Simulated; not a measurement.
**Angle-resolved view of bilayer PbSnS2**

Wanted: the bands by layer, the work function or ionisation potential, and valence spectra of bilayer PbSnS2. Spin–orbit coupling is left out of the bands unless a step names it.

Calculated with an electronic-structure code; DFT, LDA, plane-wave PAW, default files, scalar-relativistic.

Most raw output is cut from this account.

## (1) Set-up

It takes space group Pmc2_1 (No. 26, orthorhombic). The conventional cell has a = 4.100 Å, b = 4.425 Å, c = 11.702 Å, α = 90.00°, β = 90.00°, γ = 90.00°. Pb has 5 S at 2.82 to 3.29 Å nearest. Nearest to Sn lie 3 S at 2.59 to 2.68 Å. S has 1 Sn at 2.59 Å and 4 Pb at 2.82 to 3.29 Å nearest. Nearest to S lie 2 Sn at 2.68 Å and 1 Pb at 2.82 Å. Farther neighbours and most contacts between anions are not listed.

## (2) The crystal that the slab is cut from

The crystal itself, as given and without relaxation, is the reference for what the surface changes.

input.yaml

```yaml
crystal:
  lattice:
    - [4.099936, 0.0, 0.0]
    - [0.0, 4.425351, 0.0]
    - [0.0, 0.0, 11.701743]
  atoms:
    - { symbol: Pb, position: [0.0, 0.860059, 0.117517] }
    - { symbol: Pb, position: [0.0, 0.139941, 0.617517] }
    - { symbol: Sn, position: [0.5, 0.62986, 0.872967] }
    - { symbol: Sn, position: [0.5, 0.37014, 0.372967] }
    - { symbol: S, position: [0.5, 0.713665, 0.654081] }
    - { symbol: S, position: [0.5, 0.286335, 0.154081] }
    - { symbol: S, position: [0.0, 0.758012, 0.355436] }
    - { symbol: S, position: [0.0, 0.241988, 0.855436] }
kpoints:
  mp_grid: { grid: [8, 6, 4] }
scf:
  occupations: { method: fermi_dirac, width: 0.02 }
  n_extra_bands: 12
hamiltonian:
  xc: lda
  pseudopotentials: { kind: paw }
output:
  forces: true
  stress: true
  efg: { contact_densities: true }
  dos:
    projected: true
    de: 0.05
    e_range: [-30, 12]
    nscf_kmesh: { grid: [10, 10, 4] }
```

Launch:

```bash
$ dft run input.yaml --threads 4 --pin off --max-ram 8192MiB --backend cpu --events-out ev --progress --plain --runs-dir out
```

Elapsed: 47 s, on 4 threads of Arm Neoverse V2, shared host; peak memory 0.98 GiB.

This step gave:

```
free energy                                    : -38445.5630 eV
Fermi energy                                   : 7.477 eV
symmetry operations                            : 4
pressure                                       : -4.385 GPa
gap on the k-mesh                              : 0.7871 eV
zero of energy                                 : valence-band maximum
share of occupied states in no projected shell : 0.0032 of the occupied states in the window
```

The spectra weight each projected shell by its atomic cross section (Dirac–Hartree–Slater) and angular factor, for unpolarised light with the analyser at 54.7° from the beam. Broadening, on top of any smearing of the DOS itself: a Gaussian of 0.1 eV and a Lorentzian of 0.05 eV plus 0.08 times the binding energy (full widths), Fermi edge at 300 K. Curves are cut 10 eV under the photon energy, above any shell that the free atom's threshold puts out of reach, or at the lower edge of the window: 10.8 eV at 21.2 eV, 22.5 eV at 60 eV, 22.5 eV at 1486.7 eV and 22.5 eV at 8047.8 eV. Dipole terms alone, which is rough above 3 keV; no background, satellites or final-state effects.

Share of each shell in the spectrum's area (%), by photon energy:

```csv
shell,21.2 eV,60 eV,1486.7 eV,8047.8 eV
Pb 6s,4.3,0.1,1.1,5.0
Pb 6p,10.7,0.1,0.6,2.1
Pb 5d,0.0,38.8,44.8,64.5
Sn 5s,0.1,0.1,1.4,4.3
Sn 5p,7.7,0.1,0.8,1.5
Sn 4d,0.0,57.3,44.1,16.5
S 3s,0.0,1.0,4.3,5.3
S 3p,77.2,2.5,2.9,0.8
```

At this lattice the functional leaves a pressure of -4.4 GPa, which narrows the bands against the functional's own equilibrium.

## (3) Relaxation

System of this step: SnPbS2. The cell holds 8 atoms: 2 Sn, 4 S and 2 Pb. Cell: a = 4.100 Å, b = 4.425 Å, c = 23.840 Å, α = 90.0°, β = 90.0°, γ = 90.0°. It derives from SnPbS2. How the cell was made: sheets cut from a layered crystal; 2 sheets. Regions: L1, 2 atoms (1 S and 1 Sn); L2, 2 atoms (1 Pb and 1 S); L3, 2 atoms (1 S and 1 Sn); rest, 2 atoms (1 S and 1 Pb). Vacuum lies along c.

Levels and vacuum steps follow bond lengths, so the atoms are relaxed first. A dipole correction cancels the field between unlike faces. A dispersion term is on, which sets the spacing of the sheets. Its parameters are those fitted for PBE, a rough choice beside LDA, which binds strongly by itself.

input.yaml

```yaml
crystal:
  lattice:
    - [4.099936, 0.0, 0.0]
    - [0.0, 4.425351, 0.0]
    - [0.0, 0.0, 23.8400817494]
  atoms:
    - { symbol: Sn, position: [0.5, 0.37014, 0.685403763] }
    - { symbol: S, position: [0.0, 0.758012, 0.67679879] }
    - { symbol: S, position: [0.5, 0.286335, 0.57796505] }
    - { symbol: Pb, position: [0.0, 0.860059, 0.560017857] }
    - { symbol: Sn, position: [0.5, 0.62986, 0.439982143] }
    - { symbol: S, position: [0.0, 0.241988, 0.43137717] }
    - { symbol: S, position: [0.5, 0.713665, 0.332543429] }
    - { symbol: Pb, position: [0.0, 0.139941, 0.314596237] }
kpoints:
  mp_grid: { grid: [6, 6, 1] }
scf:
  occupations: { method: fermi_dirac, width: 0.02 }
  n_extra_bands: 8
hamiltonian:
  xc: lda
  pseudopotentials: { kind: paw }
  dispersion: d3bj
output:
  forces: true
  write_potential: true
  volumetric_format: []
efield:
  axis: 3
  dipole_correction: true
relax:
  f_tol: 0.03
  max_steps: 45
```

Wall time 49 s (4 threads); peak memory 0.83 GiB.

Relaxation path:

```csv
step,energy less that of the first step (eV),largest force component (eV/Å)
1,0.0000,1.0451
2,-0.2107,0.4488
3,-0.3490,0.1333
4,-0.3437,0.2440
5,-0.3635,0.0786
6,-0.3642,0.0391
7,-0.3645,0.0055
```

Relaxation step 4 was tried and not accepted.

Forces are held to the 2 operations that the run works with; a distortion that breaks them can't arise in this run.

The atoms that moved most (Å):

```csv
atom,dx,dy,dz,length
Pb8,0.000,-0.014,0.407,0.407
Sn1,0.000,0.011,-0.331,0.331
S2,0.000,0.011,-0.312,0.312
S3,0.000,-0.019,-0.311,0.311
S7,0.000,0.020,0.247,0.248
Sn5,0.000,-0.039,0.241,0.244
S6,0.000,0.006,0.207,0.208
Pb4,0.000,0.023,-0.149,0.151
```

Numbers from this step:

```yaml
free_energy: -38447.4514 eV
fermi_energy: 1.635 eV
symmetry_operations: 2
gap_on_the_k_mesh: 1.136 eV
ionisation_potential_upper_face: 5.217 eV
upper_vacuum_level_less_the_lowest_empty_level_kohn_sham_affinity: 4.081 eV
ionisation_potential_lower_face: 4.248 eV
```

The relaxation ends 46 meV an atom lower, with a largest force component of 0.0055 eV/Å.

## (4) Layer-resolved bands, DOS and potential

This is the main run. States are solved along the surface zone's path and weighed by where they lie along the normal, since photoemission sees the top layers.

input.yaml

```yaml
crystal:
  lattice:
    - [4.099936, 0.0, 0.0]
    - [0.0, 4.425351, 0.0]
    - [0.0, 0.0, 23.8400817494]
  atoms:
    - { symbol: Sn, position: [0.5, 0.3725523948, 0.6715388151] }
    - { symbol: S, position: [0.0, 0.7605602629, 0.6637083567] }
    - { symbol: S, position: [0.5, 0.2820149413, 0.5649382556] }
    - { symbol: Pb, position: [0.0, 0.8653549316, 0.5537720219] }
    - { symbol: Sn, position: [0.5, 0.6211374722, 0.4500761074] }
    - { symbol: S, position: [0.0, 0.2434431464, 0.4400792858] }
    - { symbol: S, position: [0.5, 0.7180794826, 0.3429171891] }
    - { symbol: Pb, position: [0.0, 0.1368573682, 0.3316544075] }
kpoints:
  mp_grid: { grid: [6, 6, 1] }
scf:
  occupations: { method: fermi_dirac, width: 0.02 }
  n_extra_bands: 12
hamiltonian:
  xc: lda
  pseudopotentials: { kind: paw }
output:
  forces: true
  write_potential: true
  volumetric_format: []
  efg: { contact_densities: true }
  dos:
    projected: true
    de: 0.05
    e_range: [-30, 12]
    method: { smearing: { sigma: 0.12, scheme: gaussian } }
  eigenstates:
    kpoints:
      - [0.5, 0.0, 0.0]
      - [0.45833333, 0.0, 0.0]
      - [0.41666667, 0.0, 0.0]
      - [0.375, 0.0, 0.0]
      - [0.33333333, 0.0, 0.0]
      - [0.29166667, 0.0, 0.0]
      # [... 40 more points ...]
      - [0.5, 0.08333333, 0.0]
      - [0.5, 0.04166667, 0.0]
    e_range: [-8.0, 6.0]
    unfold:
      supercell_matrix: [[1, 0, 0], [0, 1, 0], [0, 0, 1]]
      layers:
        axis: 3
        edges: [0.16387, 0.439717, 0.439817, 0.559255, 0.559355, 0.839322]
efield:
  axis: 3
  dipole_correction: true
```

Wall time 46 s (4 threads); peak memory 1.3 GiB.

Numbers from this step:

```yaml
free_energy: -38445.1425 eV
fermi_energy: 1.634 eV
share_of_occupied_states_in_no_projected_shell: 0.0036 of the occupied states in the window
ionisation_potential_upper_face: 5.209 eV
upper_vacuum_level_less_the_lowest_empty_level_kohn_sham_affinity: 4.115 eV
ionisation_potential_lower_face: 4.240 eV
gap_on_the_path: 1.094 eV
```

A(k,E), total over k along the path and E. Zero: valence-band maximum.

Values in eV⁻¹, 12 rows by 16 columns, each cell a mean:
```
1.26 1.92 2.43 2.85 2.77 2.51 2.44 2.08 2.15 3.51 3.86 2.98 2.98 3.26 3.30 1.42
3.50 3.29 4.04 3.81 3.56 3.89 3.03 3.26 3.54 3.09 2.45 3.11 3.27 3.01 3.22 3.78
3.46 3.20 2.04 1.23 1.31 2.13 3.48 3.20 2.84 2.63 1.41 0.40 0.48 1.72 2.23 3.04
2.25 1.47 0.73 0.76 0.80 0.68 1.20 2.08 2.07 0.64 0.17 0.13 0.13 0.23 1.45 2.32
0.64 0.69 0.47 0.40 0.39 0.42 0.88 1.27 1.22 0.58 0.20 0.15 0.15 0.20 0.36 0.58
2.66 2.43 2.27 2.00 2.03 2.56 2.67 2.72 2.85 2.54 1.78 1.44 1.44 1.64 2.25 2.73
4.37 3.69 3.36 3.45 3.43 3.35 3.88 4.44 3.77 2.87 2.58 2.32 2.33 2.53 3.24 4.07
3.29 3.58 3.46 3.15 3.17 3.57 3.13 2.41 2.90 3.01 2.78 2.09 2.14 3.09 3.49 3.59
0.92 1.36 1.77 2.01 1.99 1.41 1.11 0.99 1.07 2.49 2.79 3.20 3.26 3.21 2.35 0.90
0.13 0.22 0.66 1.59 1.67 0.78 0.25 0.15 0.15 0.37 1.61 2.46 2.34 1.12 0.22 0.13
0.13 0.49 1.34 1.18 1.11 1.54 0.90 0.27 0.22 0.30 0.44 0.48 0.42 0.26 0.16 0.11
0.92 1.25 0.58 0.50 0.53 0.35 1.00 1.61 1.66 1.62 1.55 1.51 1.49 1.29 0.99 0.85
```
Columns: k along the path (Å⁻¹) from 0 to 2.95; rows upwards: E (eV) from -7.14 to 4.66.

A(k,E), top over k along the path and E. Zero: valence-band maximum.

Values in eV⁻¹, 12 rows by 16 columns, each cell a mean:
```
0.50 0.84 0.89 0.80 0.71 0.83 1.07 0.96 1.05 1.44 1.46 0.86 0.99 1.30 1.34 0.59
1.54 1.45 1.63 1.57 1.55 1.56 1.23 1.32 1.32 1.16 0.85 1.03 1.06 1.09 1.17 1.57
1.29 0.98 0.52 0.29 0.30 0.60 1.10 1.10 1.08 0.84 0.38 0.12 0.13 0.46 0.85 1.20
0.56 0.39 0.20 0.21 0.23 0.20 0.33 0.59 0.52 0.17 0.06 0.05 0.05 0.08 0.36 0.56
0.36 0.36 0.22 0.18 0.17 0.20 0.52 0.76 0.78 0.36 0.09 0.06 0.06 0.08 0.17 0.32
1.13 1.08 1.03 0.81 0.81 1.13 1.05 0.93 0.92 1.10 0.89 0.68 0.69 0.81 1.11 1.21
1.84 1.44 1.29 1.44 1.44 1.27 1.61 2.02 1.72 1.07 1.04 0.91 0.92 1.05 1.27 1.70
0.95 1.28 1.46 1.43 1.45 1.47 1.03 0.58 0.86 1.19 0.98 0.99 1.04 1.20 1.32 1.06
0.25 0.35 0.41 0.47 0.45 0.33 0.32 0.28 0.28 0.75 1.13 1.14 1.14 1.07 0.60 0.23
0.05 0.08 0.24 0.74 0.78 0.31 0.09 0.05 0.05 0.10 0.39 0.68 0.62 0.27 0.07 0.05
0.07 0.32 0.65 0.30 0.27 0.67 0.49 0.14 0.11 0.15 0.25 0.27 0.23 0.14 0.08 0.06
0.66 0.49 0.12 0.19 0.20 0.12 0.44 0.85 0.88 0.84 0.74 0.67 0.67 0.71 0.68 0.65
```
Columns: k along the path (Å⁻¹) from 0 to 2.95; rows upwards: E (eV) from -7.14 to 4.66.

A(k,E), middle over k along the path and E. Zero: valence-band maximum.

Values in eV⁻¹, 12 rows by 16 columns, each cell a mean:
```
0.31 0.51 0.42 0.54 0.55 0.38 0.51 0.55 0.53 0.82 0.79 0.52 0.52 0.76 0.88 0.34
0.88 0.73 0.89 0.81 0.71 0.91 0.58 0.51 0.68 0.71 0.57 0.80 0.84 0.64 0.78 0.97
0.86 0.76 0.56 0.37 0.40 0.57 0.99 1.03 0.81 0.65 0.34 0.10 0.12 0.45 0.48 0.72
0.58 0.44 0.20 0.14 0.15 0.15 0.33 0.60 0.63 0.18 0.04 0.03 0.03 0.06 0.40 0.60
0.11 0.17 0.12 0.11 0.11 0.11 0.19 0.25 0.22 0.11 0.05 0.04 0.04 0.05 0.09 0.11
0.73 0.64 0.63 0.60 0.62 0.74 0.76 0.73 0.78 0.69 0.46 0.39 0.39 0.43 0.62 0.76
0.96 0.86 0.80 0.80 0.78 0.74 0.80 0.85 0.80 0.72 0.70 0.68 0.68 0.71 0.76 0.87
0.98 0.92 0.77 0.64 0.65 0.83 0.83 0.75 0.76 0.68 0.70 0.45 0.46 0.69 0.87 1.05
0.26 0.40 0.53 0.60 0.60 0.42 0.34 0.32 0.38 0.72 0.62 0.75 0.77 0.84 0.70 0.26
0.03 0.06 0.18 0.41 0.44 0.21 0.07 0.04 0.04 0.12 0.53 0.73 0.71 0.36 0.06 0.03
0.03 0.10 0.38 0.44 0.40 0.45 0.22 0.07 0.05 0.07 0.10 0.11 0.09 0.06 0.03 0.02
0.15 0.40 0.22 0.14 0.15 0.10 0.28 0.39 0.40 0.41 0.44 0.47 0.46 0.33 0.18 0.11
```
Columns: k along the path (Å⁻¹) from 0 to 2.95; rows upwards: E (eV) from -7.14 to 4.66.

A(k,E), bottom over k along the path and E. Zero: valence-band maximum.

Ten even steps from '_' (0.03 eV⁻¹) to '@' (1.88 eV⁻¹), each cell a mean:
```
--::..--====++====++++====::....::==##%%%%@@@@%%**####==----
....----==++++##**--==++--------==%%####@@##++****==**++::..
++++++++**%%%%**##%%****##**++##%%****++--**%%####%%**####++
########%%**++====++##**==##@@@@**++++++##++==++**==++++####
####%%**==::..::::--==**%%##======**##==..______::++======**
++++++++++====----====**++++****##++..____________..++**++++
##**--::____......____..--==++++--..__________________==####
......____________________________________________________..
__________________________......____________________________
....::::----::::::::::::--======--::..______________........
****++----::::------====++++**####++==----::::----::::==++**
******##****++==++++****####**++==**==--------------==**####
@@@@%%******##########%%%%%%@@@@**==****==--------==**####@@
**####****++++++++++++**####****##++++++==::..::==******##**
##++++########**##%%%%++--::====##%%==****++++**##****%%%%##
..::--::--====++==--....::::....::++##====######**##%%++....
______::------------::::..________..==**********##**::______
____________........__________________::++******--..________
____________::----..________________________________________
________..--..__..::::..____________________________________
______..::____________::::::::::::::::....__________________
____::..____......________..............::::::::::..________
```
Columns: k along the path (Å⁻¹) from 0 to 2.95; rows upwards: E (eV) from -7.14 to 4.66.

Peaks of A(k,E) at the labelled points: for each region the eleven nearest the zero at most, each over 6 % of that point's highest, and the highest may be left out; weight and spread sum the levels within three half widths or 0.3 eV, so near peaks share levels. Peaks of the spectral function, the first 40 of 167 rows:

```csv
point,weight on,E (eV),A (1/eV),weight near the peak,rms spread of levels (eV)
X,total,-2.62,3.405,2,0.157
X,total,-2.04,6.181,4,0.15
X,total,-1.4,4.929,4,0.18
X,total,-1.08,5.209,4,0.18
X,total,-0.36,2.559,1,0
X,total,1.26,3.207,2,0.121
X,total,1.46,3.537,3,0.227
X,total,1.84,4.143,3,0.196
X,total,2.42,3.657,3,0.179
X,total,2.64,4.109,3,0.179
X,total,2.8,4.059,5,0.316
X,top,-6.76,1.671,0.782,0
X,top,-3.12,1.082,0.48,0.042
X,top,-2.04,2.812,1.67,0.138
X,top,-1.46,2.232,1.676,0.275
X,top,-1.1,1.432,1.394,0.183
X,top,-0.36,2.091,0.922,0
X,top,1.92,2.377,1.209,0.071
X,top,2.8,1.346,1.556,0.284
X,top,3.22,2.187,1.821,0.243
X,top,3.48,1.907,1.489,0.148
X,middle,-3.1,1.267,0.568,0.041
X,middle,-2.64,1.269,1.049,0.289
X,middle,-2.32,1.076,1.265,0.289
X,middle,-2.04,1.153,0.813,0.17
X,middle,-1.34,1.204,1.194,0.166
X,middle,-1.06,1.839,1.194,0.166
X,middle,-0.38,0.246,0.052,0
X,middle,1.48,1.148,0.898,0.194
X,middle,1.78,1.185,0.891,0.178
X,middle,2.64,1.332,0.874,0.151
X,middle,2.78,1.291,1.297,0.271
X,bottom,-3.12,2.047,0.952,0.042
X,bottom,-2.62,1.373,0.771,0.156
X,bottom,-2.08,2.268,1.515,0.152
X,bottom,-1.34,1.839,1.41,0.156
X,bottom,-1.1,1.961,1.41,0.156
X,bottom,1.24,2.167,1.22,0.109
X,bottom,1.76,1.029,0.656,0.172
X,bottom,2.4,2.079,1.39,0.183
```

The DOS has structure finer than the step of the table below, so its rows give means over 1 eV, whole bins alone (the curve runs from -23.0 to 4.44 eV). Peaks (eV: height): total -21.1: 40.8, -20.7: 41.3, -16.7: 38.3, -16.3: 37.2; S 3p -3.2: 4.31, -2.6: 5.51, -2.0: 5.99, -1.3: 5.65; S 3s -12.1: 6.36, -11.7: 4.74; Pb 6s -7.9: 3.27, -1.3: 0.676; Sn 5s -6.3: 2.19, -0.6: 1.02.

Table of DOS by E, zero at the valence-band maximum; means over each step; 7 of 9 lines; values in states/eV/cell:

```csv
E (eV),total,S 3p,S 3s,Pb 6s,Sn 5s,Sn 5p,Pb 6p
-22,0,0,0,0,0,0,0
-21,18.9,0.0260,0.0189,5.3e-4,1.1e-4,0.00159,0.00334
-20,1.09,0.00112,6.5e-4,4.9e-6,5.7e-6,7.7e-5,7.8e-5
-19,0,0,0,0,0,0,0
-18,0,0,0,0,0,0,0
-17,9.63,0.0292,0.0540,5.6e-4,9.7e-4,0.00432,0.00430
-16,10.4,0.0287,0.0429,4.3e-4,0.00231,0.00824,0.00341
-15,0,0,0,0,0,0,0
-14,0.142,0.00161,0.0899,0.0185,0.0170,0.00608,0.00854
-13,2.30,0.0374,1.51,0.194,0.149,0.206,0.183
-12,5.26,0.0424,4.12,0.143,0.128,0.358,0.356
-11,0.297,0.00105,0.250,0.00372,0.00436,0.0189,0.0122
-10,0,0,0,0,0,0,0
-9,0.262,0.0586,0.0145,0.141,0.0319,0.00836,0.00681
-8,3.49,0.687,0.241,2.14,0.282,0.0734,0.0522
-7,1.87,0.539,0.144,0.277,0.822,0.0401,0.0381
-6,2.09,0.591,0.258,0.127,1.02,0.0352,0.0509
-5,0.710,0.291,0.0652,0.0376,0.133,0.0962,0.0819
-4,3.76,2.26,0.0527,0.0627,0.0819,0.613,0.641
-3,6.04,4.14,0.0769,0.0814,0.0769,0.771,0.826
-2,6.43,4.85,0.0649,0.135,0.122,0.575,0.592
-1,5.86,3.90,0.0594,0.369,0.472,0.531,0.435
0,1.48,0.877,0.0191,0.0324,0.267,0.207,0.0594
1,0.506,0.0736,0.0582,0.0135,0.00812,0.145,0.186
2,4.59,0.656,0.367,0.0816,0.114,1.33,1.81
3,6.35,1.25,0.202,0.0520,0.0936,2.06,2.10
```

Sums over each group's atoms; a table of it gives point samples, which can step over narrow peaks. Table of DOS of the group by E, zero at the valence-band maximum; 7 of 20 lines; values in states/eV:

```csv
E (eV),other layers: S 3p,layer 2: S 3p,layer 1: S 3p,layer 3: S 3p,other layers: Pb 6s,layer 1: Sn 5s,layer 2: Pb 6s
-22,0,0,0,0,0,0,0
-21,0.0115,0.00231,7.8e-4,0.0191,1.5e-4,1.4e-5,0.00100
-20,0,0,0,0,0,0,0
-19,0,0,0,0,0,0,0
-18,0,0,0,0,0,0,0
-17,0.00455,8.9e-6,4.5e-6,0.00562,1.5e-4,0,1.5e-5
-16,9.1e-6,0.00361,0.00274,7.7e-4,8.7e-6,1.3e-4,1.0e-4
-15,0,0,0,0,0,0,0
-14,4.7e-6,0,1.9e-6,3.0e-6,1.6e-4,1.7e-5,6.8e-5
-13,0.0147,0.00972,0.00725,0.0160,0.121,0.0804,0.119
-12,0.00895,0.0172,0.0114,0.0152,0.0732,0.104,0.0689
-11,0,0,0,0,0,0,0
-10,0,0,0,0,0,0,0
-9,1.5e-5,1.0e-4,2.8e-5,5.6e-5,3.2e-5,3.9e-6,4.2e-4
-8,0.266,0.224,0.101,0.245,1.61,0.0721,1.17
-7,0.105,0.0853,0.0376,0.256,0.0783,0.109,0.0683
-6,0.0835,0.117,0.131,0.130,0.0816,0.362,0.0639
-5,0.00429,0.0236,0.00686,0.00715,0.00125,0.0650,0.0141
-4,0.652,0.552,0.377,0.833,0.0328,0.0533,0.0358
-3,1.13,0.590,0.908,0.961,0.0318,0.0300,0.0397
-2,1.60,1.31,1.03,1.45,0.101,0.0501,0.0497
-1,0.974,0.865,0.975,0.612,0.151,0.123,0.245
0,0.0155,0.0862,0.263,0.0204,0.00141,0.116,0.00953
1,0.0119,0.00608,0.0147,0.0103,0.00126,0.00120,0.00330
2,0.215,0.119,0.101,0.187,0.0300,0.00979,0.0498
3,0.233,0.209,0.208,0.422,0.0350,0.0351,0.0241
4,0.370,0.343,0.264,0.191,0.00882,0.0258,0.0160
```

[end of part 1 of 2]

[Logs are printed without paths, hosts, clocks, repeated set-up lines and the standing remarks that a program may print on its own settings, such as how far it seeks lower states.]

[Hosts, paths, dates, database ids (printed as entryN), source tags and the programs' standing remarks are cut or masked in the printed files.]

[Maps of the electrostatic potential energy from the program leave out the sawtooth potential of an applied field or a dipole correction, so their vacuum need not be flat; work functions include it.]
